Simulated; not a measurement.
## The vacancy V_Li in LiLaO2 (P2_1/c) at charge +1

Wanted: the geometry of V_Li at charge +1 in LiLaO2 (P2_1/c), and the states that it brings. We take a cell of 64 host atoms with 1 Li taken out.

Program: an electronic-structure code. Level of theory: plane-wave PAW DFT, PBEsol and r2SCAN; relaxation and single points of a defect supercell at fixed charge in a uniform background. Results are calculated unless marked as measured.

This is a report of a sequence of runs, with most program output left out.

**1. The structure**

The cell holds 63 atoms: 15 Li, 16 La and 32 O. Its edges and angles: a = 10.981 Å, b = 9.563 Å, c = 10.981 Å, α = 111.2°, β = 111.8°, γ = 111.1°. It derives from LiLaO2 (space group P2_1/c). Nearest the centre at fractional (0.664, 0.676, 0.653): O51 at 1.91 Å, O55 at 1.99 Å, O43 at 2.13 Å, O39 at 2.13 Å, La31 at 2.75 Å, O56 at 2.87 Å, La27 at 2.95 Å, La26 at 3.09 Å. The cell carries charge +1.

Known beforehand: the electronic dielectric constant, (4.50, 4.58, 4.51), and the static one, principal values (19.87, 20.07, 24.42), from a response run on this crystal (DFPT, PBEsol) at that run's own cell.

The cell's shortest repeat is 9.6 Å.

The total moment is held at 2 μB.

**2. Geometry, PBEsol**

Each atom starts 0.05 Å or so off its site in a random direction. Forces are taken at one point at (¼, ¼, ¼). The cell holds 1 electron fewer than the neutral one, with a uniform background that keeps it neutral on the whole. The moment is locked at 2 μB to get this spin state; other moments, where tried, are runs of their own.

qp1_M2.relax/input.yaml reads:

```yaml
crystal:
  lattice:
    - [-7.10172383, 6.15869257, 5.67639954]
    - [4.55785073, -6.15869257, 5.72242795]
    - [7.10172383, 6.15869257, -5.67639954]
  atoms:
    - { symbol: Li, position: [0.33570452, 0.3238903, 0.34722589] }
    - { symbol: Li, position: [0.33570452, 0.8238903, 0.84722589] }
    - { symbol: Li, position: [0.83570452, 0.3238903, 0.84722589] }
    - { symbol: Li, position: [0.83570452, 0.8238903, 0.34722589] }
    - { symbol: Li, position: [0.02333559, 0.4261097, 0.26181421] }
    - { symbol: Li, position: [0.02333559, 0.9261097, 0.76181421] }
    - { symbol: Li, position: [0.52333559, 0.4261097, 0.76181421] }
    - { symbol: Li, position: [0.52333559, 0.9261097, 0.26181421] }
[... 52 atom lines left out ...]
    - { symbol: O, position: [0.21369119, 0.43499896, 0.35171625] }
    - { symbol: O, position: [0.21369119, 0.93499896, 0.85171625] }
    - { symbol: O, position: [0.71369119, 0.43499896, 0.85171625] }
    - { symbol: O, position: [0.71369119, 0.93499896, 0.35171625] }
  supercell: [1, 1, 1]
  defects: [{ vacancy: 11 }]
total_charge: 1
basis:
  ecutwfc: 420
  xc_grid: 2
hamiltonian:
  xc: pbesol
kpoints:
  mp_grid: { grid: [1, 1, 1], shift: [0.25, 0.25, 0.25] }
magnetization:
  spin_polarized: true
  initial_magnetization: 2
  spin_locking: { lock_magnetization: hard }
scf:
  occupations: { method: fixed }
  max_iter: 100
output:
  forces: true
  charged_corrections:
    epsilon: [4.5, 4.58, 4.51]
    static_epsilon: [[20.94, 0.0, 1.74], [0.0, 19.87, 0.0], [1.74, 0.0, 23.55]]
relax:
  f_tol: 0.02
  max_steps: 80
  random_displacement: { amplitude: 0.05, seed: 2521 }
checkpoint:
  write: "../qp1_M2.relax.run"
  compress: false
  write_wavefunctions: true
  write_every: 100000
```

On the command line:

```
> dft run input.yaml --threads 4 --pin off --max-ram 7536MiB --backend cpu --events-out ev --progress --plain --runs-dir out
```

Run time: 4 min. Hardware: 4 threads of Arm Neoverse V1, shared host; peak memory 2.6 GiB.

The steps of the relaxation:

| step | energy less that of the first step (eV) | largest force component (eV/Å) |
| --- | --- | --- |
| 1 | 0.0000 | 1.5708 |
| 2 | -0.8145 | 0.9371 |
| 3 | -1.1949 | 0.1626 |
| 4 | -1.2116 | 0.0489 |
| 5 | -1.2158 | 0.0432 |
| 6 | -1.2193 | 0.0252 |
| 7 | -1.2202 | 0.0181 |

The atoms that moved most (Å, from the sites as typed, ahead of the random displacement, the mean shift of all atoms taken out):

| atom | dx | dy | dz | length |
| --- | --- | --- | --- | --- |
| La31 | -0.084 | -0.214 | -0.015 | 0.231 |
| O51 | -0.069 | -0.163 | 0.144 | 0.228 |
| O55 | -0.150 | 0.146 | 0.018 | 0.210 |
| Li7 | -0.024 | 0.029 | -0.158 | 0.162 |
| O39 | 0.144 | 0.033 | -0.048 | 0.155 |
| Li15 | -0.010 | 0.061 | 0.134 | 0.147 |
| La27 | 0.134 | 0.016 | -0.029 | 0.138 |
| Li13 | -0.024 | -0.062 | 0.089 | 0.112 |

The largest force component ends at 0.0181 eV/Å, within the tolerance of 0.02 eV/Å. The energy fell by 1.22 eV, counted from the randomly displaced start.

The atoms nearest to the centre after the run:

| atom | distance (Å) |
| --- | --- |
| O51 | 2.121 |
| O55 | 2.204 |
| O43 | 2.239 |
| O39 | 2.280 |
| La31 | 2.527 |
| La27 | 2.814 |
| O56 | 2.933 |
| La26 | 3.060 |

**3. Single point on the relaxed structure**

Defect states can disperse in a cell of this size, so the energy is taken again at a 2×2×2 shifted mesh, on the relaxed structure. This run also reports how far each state near the gap is spread, and the spin density at the nuclei.

The sampling is now a 2×2×2 shifted mesh.

qp1_M2.point/input.yaml reads:

```yaml
crystal:
  checkpoint: "../qp1_M2.relax.run"
  host: checkpoint
total_charge: 1
basis:
  ecutwfc: 420
  xc_grid: 2
hamiltonian:
  xc: pbesol
kpoints:
  mp_grid: { grid: [2, 2, 2], shift: [0.5, 0.5, 0.5] }
magnetization:
  spin_polarized: true
  initial_magnetization: 2
  spin_locking: { lock_magnetization: hard }
scf:
  occupations: { method: fermi_dirac, width: 0.01 }
  max_iter: 100
output:
  forces: true
  eigenvalues: true
  charged_corrections:
    epsilon: [4.5, 4.58, 4.51]
    static_epsilon: [[20.94, 0.0, 1.74], [0.0, 19.87, 0.0], [1.74, 0.0, 23.55]]
    defect_position: [0.664295, 0.67611, 0.652774]
  eigenstates: { localisation: true }
  populations: true
  efg: {}
checkpoint:
  read: "../qp1_M2.relax.run"
  write: "../qp1_M2.point.run"
  compress: false
  write_wavefunctions: false
  write_every: 100000
```

It took 4.2 min on 4 threads; peak memory 4.7 GiB; 16 min of CPU time.

Under PBEsol at a 2×2×2 shifted mesh the largest force component on this structure is 0.08 eV/Å.

States next to the filling edge at the first k-point, on the run's own zero (eigenstates.tsv). The participation number counts the atoms that a state is spread over, of 63; bands count from 0.

| spin | band | energy (eV) | occupation | participation | largest share on | share |
| --- | --- | --- | --- | --- | --- | --- |
| down | 199 | 8.182 | 1.00 | 30.5 | O60 | 0.06 |
| down | 200 | 8.225 | 1.00 | 26.8 | O58 | 0.10 |
| down | 201 | 8.272 | 1.00 | 33.8 | O52 | 0.07 |
| down | 202 | 8.291 | 1.00 | 29.5 | O57 | 0.07 |
| down | 203 | 8.306 | 1.00 | 30.0 | O51 | 0.08 |
| down | 204 | 8.329 | 1.00 | 25.1 | O43 | 0.11 |
| down | 205 | 8.459 | 0.00 | 31.0 | O47 | 0.06 |
| down | 206 | 8.489 | 0.00 | 26.3 | O51 | 0.07 |
| down | 207 | 12.631 | 0.00 | 38.7 | La25 | 0.06 |
| down | 208 | 12.664 | 0.00 | 39.5 | La30 | 0.05 |
| down | 209 | 12.681 | 0.00 | 35.4 | La27 | 0.07 |
| up | 201 | 8.176 | 1.00 | 34.6 | O52 | 0.06 |
| up | 202 | 8.190 | 1.00 | 27.5 | O51 | 0.10 |
| up | 203 | 8.201 | 1.00 | 31.2 | O48 | 0.06 |
| up | 204 | 8.225 | 1.00 | 32.0 | O49 | 0.06 |
| up | 205 | 8.324 | 1.00 | 32.2 | O32 | 0.05 |
| up | 206 | 8.347 | 1.00 | 30.9 | O63 | 0.06 |
| up | 207 | 12.626 | 0.00 | 38.7 | La25 | 0.06 |
| up | 208 | 12.659 | 0.00 | 39.5 | La20 | 0.05 |
| up | 209 | 12.677 | 0.00 | 35.6 | La27 | 0.07 |
| up | 210 | 12.724 | 0.00 | 37.1 | La19 | 0.06 |
| up | 211 | 12.832 | 0.00 | 31.8 | La28 | 0.07 |

Valence electrons by atom (Löwdin), nearest atoms first, with the excess over far atoms of the same element, which can also hold differences between inequivalent host sites (the log counts sites from 0):

| atom | distance from the centre (Å) | electrons | excess |
| --- | --- | --- | --- |
| O51 | 2.12 | 6.593 | -0.084 |
| O55 | 2.20 | 6.624 | -0.053 |
| O43 | 2.24 | 6.560 | -0.117 |
| O39 | 2.28 | 6.537 | -0.141 |
| La31 | 2.53 | 10.117 | -0.102 |
| La27 | 2.81 | 10.153 | -0.066 |
| O56 | 2.93 | 6.693 | 0.016 |
| La26 | 3.06 | 10.182 | -0.036 |

The largest moments in the atoms' spheres: O46 0.10, O47 0.09, O49 0.08, O32 0.08, O44 0.08, O51 0.08 μB.

Contact couplings A = (2/3) μ0 ge μB gN μN ρs / (2S h), for each element's most abundant magnetic isotope:

| atom | isotope | distance from the centre (Å) | contact spin density (e/Å³) | A (MHz) |
| --- | --- | --- | --- | --- |
| La20 | 139La | 4.61 | -0.126 | -5.9 |
| La24 | 139La | 5.34 | -0.106 | -5.0 |
| La22 | 139La | 3.61 | -0.0996 | -4.7 |
| La19 | 139La | 3.16 | -0.0992 | -4.7 |
| La30 | 139La | 5.70 | -0.0970 | -4.6 |
| La31 | 139La | 2.53 | -0.0945 | -4.5 |
| La18 | 139La | 5.76 | -0.0938 | -4.4 |
| La27 | 139La | 2.81 | -0.0867 | -4.1 |
| La25 | 139La | 6.46 | -0.0846 | -4.0 |
| La21 | 139La | 5.24 | -0.0763 | -3.6 |

**4. Single point, r2SCAN**

r2SCAN on the same structure is run to see how far the result rests on the functional, though not on the errors that semilocal functionals share; the sampling changes too, to one point at (¼, ¼, ¼), so differences hold both changes.

The sampling is now one point at (¼, ¼, ¼).

qp1_M2.r2scan/input.yaml reads:

```yaml
crystal:
  checkpoint: "../qp1_M2.relax.run"
  host: checkpoint
total_charge: 1
basis:
  ecutwfc: 500
  xc_grid: 2
hamiltonian:
  xc: r2scan
kpoints:
  mp_grid: { grid: [1, 1, 1], shift: [0.25, 0.25, 0.25] }
magnetization:
  spin_polarized: true
  initial_magnetization: 2
  spin_locking: { lock_magnetization: hard }
scf:
  occupations: { method: fermi_dirac, width: 0.01 }
  max_iter: 100
output:
  forces: true
  eigenvalues: true
  charged_corrections:
    epsilon: [4.5, 4.58, 4.51]
    static_epsilon: [[20.94, 0.0, 1.74], [0.0, 19.87, 0.0], [1.74, 0.0, 23.55]]
    defect_position: [0.664295, 0.67611, 0.652774]
checkpoint:
  write: "../qp1_M2.r2scan.run"
  compress: false
  write_wavefunctions: false
  write_every: 100000
```

Run time: 2.1 min. Hardware: 4 threads; peak memory 3.6 GiB.

Under r2SCAN at one point at (¼, ¼, ¼) the largest force component on this structure is 0.15 eV/Å, so it isn't at rest in these settings. Filled and empty levels lie 0.14 eV apart, against 0.12 eV under PBEsol at the same k-points.

The largest moments in the atoms' spheres: O49 0.11, O46 0.11, O51 0.10, O44 0.09, O47 0.09, O32 0.08 μB.

From the caveats of place-levels on the PBEsol run of this state at a 2×2×2 shifted mesh, each cut to its opening words:

- charge +1 (2 μB): it parts from the run at its places by a charge that spreads by about 3.5 Å along one vector (1.3 Å or more is wide), by its potential at epsilon [4.5, 4.58, [...]
- charge +1 (2 μB): its displacements don't fall off away from the defect: farther atoms stand 0.036 Å off the host's places
- charge +1 (2 μB): its moments are held at its close (magnetization.spin_locking), by a field of 0.023 eV a Bohr magneton, and its energy and levels are of the state that this [...]

**5. What came out**

```yaml
charge: +1
total_moment: 2.00 μB, locked in the input
energy_gained_in_the_first_finished_relaxation_of_this_state_as_set_up: 1.22 eV, from the randomly displaced start
largest_displacement_from_the_ideal_sites_pbesol: 0.23 Å
atoms_nearest_to_the_centre_pbesol: O 2.12, O 2.20, O 2.24, O 2.28, La 2.53, La 2.81 Å
states_at_the_filling_edge: filled in part
largest_moment_in_an_atom_s_sphere: 0.10 μB on O46
largest_moment_in_an_atom_s_sphere: 0.11 μB on O49; 2 others come within a tenth of that
```

What this shows: At charge +1 the cell relaxes by 1.22 eV from its start (a figure that depends in part on that start) in its first finished relaxation; after the last one (PBEsol) atoms stand up to 0.23 Å from the ideal sites. place-levels (PBEsol) holds charge +1 at 0 μB (lowest) and 2 μB (0.02 eV over the lowest), and puts (+1/0) at 0.00 eV (with band filling) above the valence top, with a gap of 3.74 eV. The energy fell by 1.220 eV from the randomly displaced start; against the sites as typed, La31 ends farthest off, by 0.23 Å, once the mean shift is taken out. Under PBEsol at a 2×2×2 shifted mesh, some levels at the filling edge are filled in part, under a smearing of 0.01 eV. Under PBEsol the spin or a carrier reads as spread out; as far as it is, those hyperfine couplings shrink as the cell grows and aren't those of a centre alone. Under r2SCAN at one point at (¼, ¼, ¼), the place-levels run that reads this state adds a band-filling term of -0.10 eV, which it does where it finds carriers beyond a band edge of the host. Limits: PBEsol makes the gap too small and tends to spread out bound carriers; spin–orbit coupling, which can matter with heavy atoms, is left out.

[Logs are printed without paths, hosts, clocks, repeated set-up lines and the standing remarks that a program may print on its own settings, such as how far it seeks lower states.]

[Hosts, paths, dates, database ids (printed as entryN), source tags and the programs' standing remarks are cut or masked in the printed files.]

[A defect's name tells the site on which it was built; relaxed atoms can leave that site.]

[For some hosts the program warned that the k-mesh of the response run may be too coarse for force constants and the static dielectric constant; such warnings are not shown here.]
